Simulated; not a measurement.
# Cd_Ca in CaC2 (C2/m), charge 0, part 2 of 2

One charge state (0) of a substitutional impurity in CaC2 (C2/m), run in a cell of 54 host atoms with 1 Ca taken out and 1 Cd put in.

Plane-wave PAW DFT, PBEsol; relaxation and single points of a defect supercell.

So far: Set-up; Relaxing the atoms, PBEsol.

## (3) Single point

Level of this step: plane-wave PAW DFT, PBEsol; single point of a neutral defect supercell on the structure relaxed with PBEsol.

The relaxed structure is kept and the sampling changed to a 2×2×2 shifted mesh. This run also reports how far each state near the gap is spread.

The sampling is now a 2×2×2 shifted mesh.

The input, q0.point/input.yaml:

```yaml
crystal:
  checkpoint: "../q0.relax.run"
  host: checkpoint
basis:
  ecutwfc: 420
  xc_grid: 2
hamiltonian:
  xc: pbesol
kpoints:
  mp_grid: { grid: [2, 2, 2], shift: [0.5, 0.5, 0.5] }
scf:
  occupations: { method: fermi_dirac, width: 0.01 }
  max_iter: 80
output:
  forces: true
  eigenvalues: true
  charged_corrections:
    epsilon: [[4.32, 0.0, -0.05], [0.0, 3.7, 0.0], [-0.05, 0.0, 4.23]]
    static_epsilon: [[8.89, 0.0, 0.78], [0.0, 9.15, 0.0], [0.78, 0.0, 9.66]]
    defect_position: [0.400864, 0.400864, 0.24649]
  eigenstates: { localisation: true }
  populations: true
  band_densities: [{ bands: [v1, v1] }, { bands: [c1, c1] }]
  write_density: true
  write_potential: true
  volumetric_format: npy
checkpoint:
  read: "../q0.relax.run"
  write: "../q0.point.run"
  compress: false
  write_wavefunctions: false
  write_every: 100000
```

Started as:

```
dft run input.yaml --threads 4 --pin off --max-ram 6594MiB --backend cpu --events-out ev --progress --plain --runs-dir out
```

Numbers of over 12 decimals in the logs are rounded to 6 here.

What it wrote:

```text
[...]
crystal.checkpoint: the structure is that of <dir>, a `relax` run, at its step 8: its result, under pbesol at a charge of 0 e; 54 atoms read, 0 with a starting moment; crystal.structure_sha256 for this input is
[...]
Crystal: 54 atoms, lattice volume = 844.891 Å³
Basis set: ecut = 420 eV, 16489 PW (Γ), exchange–correlation on 162×162×100 points (8 copies of the dense FFT grid, shifted against one another)
Bands: 221, of which v1, the nominal top of the filled ones, is band 167 counted from 1 (166 counted from 0)
Symmetry: 1 space group operations
[...]
k-points: 4 of 8 (time reversal used)
[...]
Stability of the state it starts from, as read at its close in the unpolarized treatment: not read negative (Ritz values of 1 − χ₀K, real part plus size of imaginary part, from 1.1 to 1.3, by its mixing steps under no symmetry)
[...]
iter 1 solved again at ethr=8.02e-8 eV; its pass at ethr=3.10e-3 eV (dr2=2.68e-4 eV) is discarded
[...]
SCF iter   6: F=-47551.132191 eV  HF=-47551.132192 eV  |F-HF|=4.68e-8  |Δ(HF+E_count)|=   4.20e-8  Δρ=2.14e-6  dr2=6.17e-8  ethr=2.99e-11  ⟨swp⟩=23.5  Hψ=7056  notcnv=0
SCF 1 converged in 6 iterations: F = -47551.132191 eV  dr2 = 6.17e-8
[...]
SCF converged after 6 iterations
Free energy (F): -47551.132191 eV
[...]
Internal energy: -47551.132191 eV  (E = F + TS)
E sigma→0 (E₀):  -47551.132191 eV
Fermi energy:    5.984574 eV
[...]
--- Forces (eV/Å), atoms counted from 1 ---
  atom   1  Ca    -0.00206179    -0.00095124    -0.00991334
  atom   2  Ca     0.00278441     0.00037957     0.00795082
  [... 1 atom left out ...]
  atom   4  C      0.00144376    -0.00016477    -0.01292951
  [... 5 atoms left out ...]
  atom  10  C     -0.01062932    -0.01020645    -0.00515003
  atom  11  C     -0.00683168     0.00359968     0.00452955
  atom  12  C      0.00835307     0.00369048     0.00533329
  [... 9 atoms left out ...]
  atom  22  C     -0.01204666     0.01156479    -0.00861417
  atom  23  C     -0.00735883    -0.00390759     0.00509490
  atom  24  C      0.00971662    -0.00261708     0.00647291
  [... 1 atom left out ...]
  atom  26  Cd     0.00877472    -0.00113222    -0.01914682
  atom  27  C      0.00214553     0.00096402     0.01690485
  [... 1 atom left out ...]
  atom  29  C     -0.01237429    -0.00157846     0.00512988
  [... 25 atoms left out ...]
  max |Σ_I F_I| component: 3.05e-4 eV/Å
--- Band table (eV) ---
[...]
[... further k-points left out ...]
--- Löwdin populations: 54 sites ---
  site symbol       q [e]
     0     Ca      8.3873
     1     Ca      8.3845
  [... 1 atom left out ...]
     3      C      4.6715
  [... 5 atoms left out ...]
     9      C      4.6748
    10      C      4.6697
    11      C      4.6905
  [... 9 atoms left out ...]
    21      C      4.6747
    22      C      4.6698
    23      C      4.6901
  [... 1 atom left out ...]
    25     Cd     18.5534
    26      C      4.6818
  [... 1 atom left out ...]
    28      C      4.6745
  [... 25 atoms left out ...]
  spilling = 0.012589 (of n_electrons = 334.000000)
--- Band densities, each state counted as filled ---
  window                                       electrons  max residual (eV)  cut levels
  bands: [v1, v1]                               2.000000             2.2e-9           0
  bands: [c1, c1]                               2.000000             7.7e-5           0
```

It took 49 s on 4 threads of Arm Neoverse V2, shared host; peak memory 3.4 GiB.

In the SCF lines HF is the Harris–Foulkes energy and dr2 the Hartree energy of the density residual, in eV; the loop may stop once dr2 is under the threshold and the program's other checks hold. Hψ counts applications of the Hamiltonian.

Under PBEsol at a 2×2×2 shifted mesh the largest force component on this structure is 0.02 eV/Å.

From eigenstates.tsv, first k-point; energies on the run's zero. The participation number counts the atoms that a state is spread over, of 54; bands count from 0.

| spin | band | energy (eV) | occupation | participation | largest share on | share |
| --- | --- | --- | --- | --- | --- | --- |
| both | 161 | 4.375 | 2.00 | 30.4 | C4 | 0.08 |
| both | 162 | 4.423 | 2.00 | 23.6 | C35 | 0.08 |
| both | 163 | 4.455 | 2.00 | 23.7 | C53 | 0.09 |
| both | 164 | 4.522 | 2.00 | 31.8 | C5 | 0.06 |
| both | 165 | 4.588 | 2.00 | 13.5 | C11 | 0.12 |
| both | 166 | 4.753 | 2.00 | 12.7 | C29 | 0.15 |
| both | 167 | 7.200 | 0.00 | 46.8 | C18 | 0.03 |
| both | 168 | 7.209 | 0.00 | 47.9 | C54 | 0.03 |
| both | 169 | 7.706 | 0.00 | 45.9 | C28 | 0.04 |
| both | 170 | 7.709 | 0.00 | 47.5 | C30 | 0.03 |
| both | 171 | 7.924 | 0.00 | 48.9 | C21 | 0.03 |

Under PBEsol at the first k-point of a 2×2×2 shifted mesh, the highest filled state is spread over 13 of 54 atoms, and the lowest empty one, 2.45 eV above it, is spread over 47 of 54 atoms.

Valence electrons by atom (Löwdin), nearest atoms first, with the excess over far atoms of the same element, which can also hold differences between inequivalent host sites (the log counts sites from 0):

| atom | distance from the centre (Å) | electrons | excess |
| --- | --- | --- | --- |
| Cd26 | 0.21 | 18.553 | - |
| C22 | 2.42 | 4.675 | -0.013 |
| C10 | 2.43 | 4.675 | -0.013 |
| C29 | 2.51 | 4.674 | -0.014 |
| C23 | 2.61 | 4.670 | -0.018 |
| C11 | 2.62 | 4.670 | -0.018 |
| C27 | 2.75 | 4.682 | -0.006 |
| C4 | 2.76 | 4.671 | -0.017 |

Smooth density of the highest filled band in the ac plane at fractional y = 0.400, through the centre, with atoms of Ca and C and Cd within 0.45 Å of it.

Values in units of 1e-2 Å⁻³, 11 rows by 16 columns, each cell a mean:
```
0.0 0.0 0.0 0.0 0.2 0.1 0.1 0.5 0.2 0.0 0.1 0.0 0.0 0.0 0.0 0.0
0.0 0.0 0.0 0.1 0.2 0.1 0.1 0.1 0.1 0.3 0.2 0.1 0.0 0.0 0.0 0.0
0.0 0.0 0.0 0.1 0.1 0.1 0.5 0.4 0.2 0.2 0.2 0.2 0.1 0.0 0.0 0.0
0.0 0.0 0.0 0.2 0.5 1.4 4.1 1.1 0.1 0.1 0.5 1.2 0.4 0.0 0.0 0.0
0.1 0.0 0.0 0.4 1.1 8.0 9.2 0.9 0.0 0.0 0.7 1.8 0.3 0.0 0.0 0.0
0.1 0.0 0.0 0.1 0.5 4.3 2.5 0.2 0.3 0.2 0.1 0.2 0.1 0.0 0.0 0.1
0.0 0.0 0.1 0.7 1.2 0.7 0.5 0.1 0.6 0.5 0.0 0.0 0.0 0.0 0.0 0.0
0.2 0.3 0.1 0.4 0.3 0.9 7.9 1.7 0.1 0.1 0.0 0.1 0.1 0.0 0.0 0.0
0.2 0.1 0.1 0.2 0.1 0.4 7.0 4.0 0.5 0.4 0.1 0.1 0.0 0.0 0.0 0.0
0.1 0.1 0.7 1.1 0.3 0.1 0.6 1.5 3.6 1.0 0.1 0.0 0.1 0.1 0.1 0.0
0.0 0.1 0.5 0.6 0.2 0.0 0.2 2.6 2.9 0.2 0.0 0.0 0.1 0.1 0.0 0.0
```
Columns run along a (12.0 Å), rows up along c (7.3 Å). Atoms in or near the plane, at fractional coordinates: Ca at (0.07, 0.25), C at (0.03, 0.57), Cd at (0.41, 0.24), C at (0.36, 0.57), Ca at (0.73, 0.25).

Smooth density of the lowest empty band in the ac plane at fractional y = 0.400, through the centre, with atoms of Ca and C and Cd within 0.45 Å of it.

Ten steps, logarithmic in the rise over the least value, from '0' (0.01 × 1e-2 Å⁻³) to '9' (1.04 × 1e-2 Å⁻³), each cell a mean:
```
7777776533455667776235667777775467
8777653346666666652356777666544678
8776532567766665423567776654236788
8765314677766553125677766542157888
7753135666665420246677665311467788
7631356665553113456666654113566777
7545566544443455565556653345555678
7787665423457766555445556666544567
8998654213578865544334588766543356
8987653123567654344444578765432345
7887631134344432234443466665422444
5677511344310000123454346664214553
4788423444310243123555457862245654
5798665444322575113566678876666665
7788875544325787414567788898777777
7788755555325787325677778888777777
4798655665411564246776558877788876
3787667775310222467775257767899864
5777778875201245688752256777899742
6777788752134567888632466778998535
```
Columns run along a (12.0 Å), rows up along c (7.3 Å). Atoms in or near the plane, at fractional coordinates: Ca at (0.07, 0.25), C at (0.03, 0.57), Cd at (0.41, 0.24), C at (0.36, 0.57), Ca at (0.73, 0.25).

Electrostatic potential energy in the ac plane at fractional y = 0.400, through the centre, with atoms of Ca and C and Cd within 0.45 Å of it. With pseudopotentials it is smooth inside the atoms' cores, unlike the true potential.

Ten even steps from '0' (-35 eV) to '9' (10 eV), each cell a mean:
```
9999999999999999999999999999999999
9999999999999999999999999999999999
9999999999999999999999999999999999
9999998899999999998999999999989999
9999998899999999998999999999989999
9999999999999999999999999999999999
7899999999977899999999888999999998
1389999999612799999998536999999985
0389999998402799999997216999999972
4799999998646999999987558999999985
8999999999889999999888889999999988
9888899999999988899889998888999999
8754689999998655689999986457899999
6200278999986333479999851004799998
3000179999974212479998610003799998
3000389999963213589998610015899997
5213799999974335799998731147999998
7667999999987668999999876789999998
9889998899999899988999988999988999
9999998899999999988999999999889999
```
Columns run along a (12.0 Å; values clipped at the 3rd and 97th percentile), rows up along c (7.3 Å). Atoms in or near the plane, at fractional coordinates: Ca at (0.07, 0.25), C at (0.03, 0.57), Cd at (0.41, 0.24), C at (0.36, 0.57), Ca at (0.73, 0.25).

## (4) Results

| Property | Result |
| --- | --- |
| charge | 0 |
| total moment | none, the run has no spin polarisation |
| energy gained in the first finished relaxation of this state as set up | 4.48 eV, from the randomly displaced start |
| largest displacement from the ideal sites | 0.22 Å |
| neighbours of Cd26 | C 2.32, C 2.34, C 2.34, C 2.72, C 2.73, C 2.89, C 2.95, C 2.95 Å |
| move of Cd26 off its site | 0.22 Å |
| highest filled state at the first k-point | spread over 13 of 54 atoms |
| lowest empty state at the first k-point | 2.45 eV above it, spread over 47 of 54 atoms |

At charge 0 the cell relaxes by 4.48 eV from its start (a figure that depends in part on that start) in its first finished relaxation; after the last one (PBEsol) atoms stand up to 0.22 Å from the ideal sites; at the first k-point the highest filled state is spread over 13 of 54 atoms and the lowest empty one lies 2.45 eV above it. place-levels (PBEsol) holds charge 0 at 0 μB, and puts (+1/0) at 0.05 eV and (0/−1) at 2.11 eV (with band filling) above the valence top, with a gap of 2.05 eV. The energy fell by 4.483 eV from the randomly displaced start; against the sites as typed, Cd26 ends farthest off, by 0.22 Å, once the mean shift is taken out. Keep in mind: the images are only 7.3 Å apart; PBEsol makes the gap too small and tends to spread out bound carriers; spin–orbit coupling, which can matter with heavy atoms, is left out.

[Logs are printed without paths, hosts, clocks, repeated set-up lines and the standing remarks that a program may print on its own settings, such as how far it seeks lower states.]

[Hosts, paths, dates, database ids (printed as entryN), source tags and the programs' standing remarks are cut or masked in the printed files.]

[A defect's name tells the site on which it was built; relaxed atoms can leave that site.]

[For some hosts the program warned that the k-mesh of the response run may be too coarse for force constants and the static dielectric constant; such warnings are not shown here.]
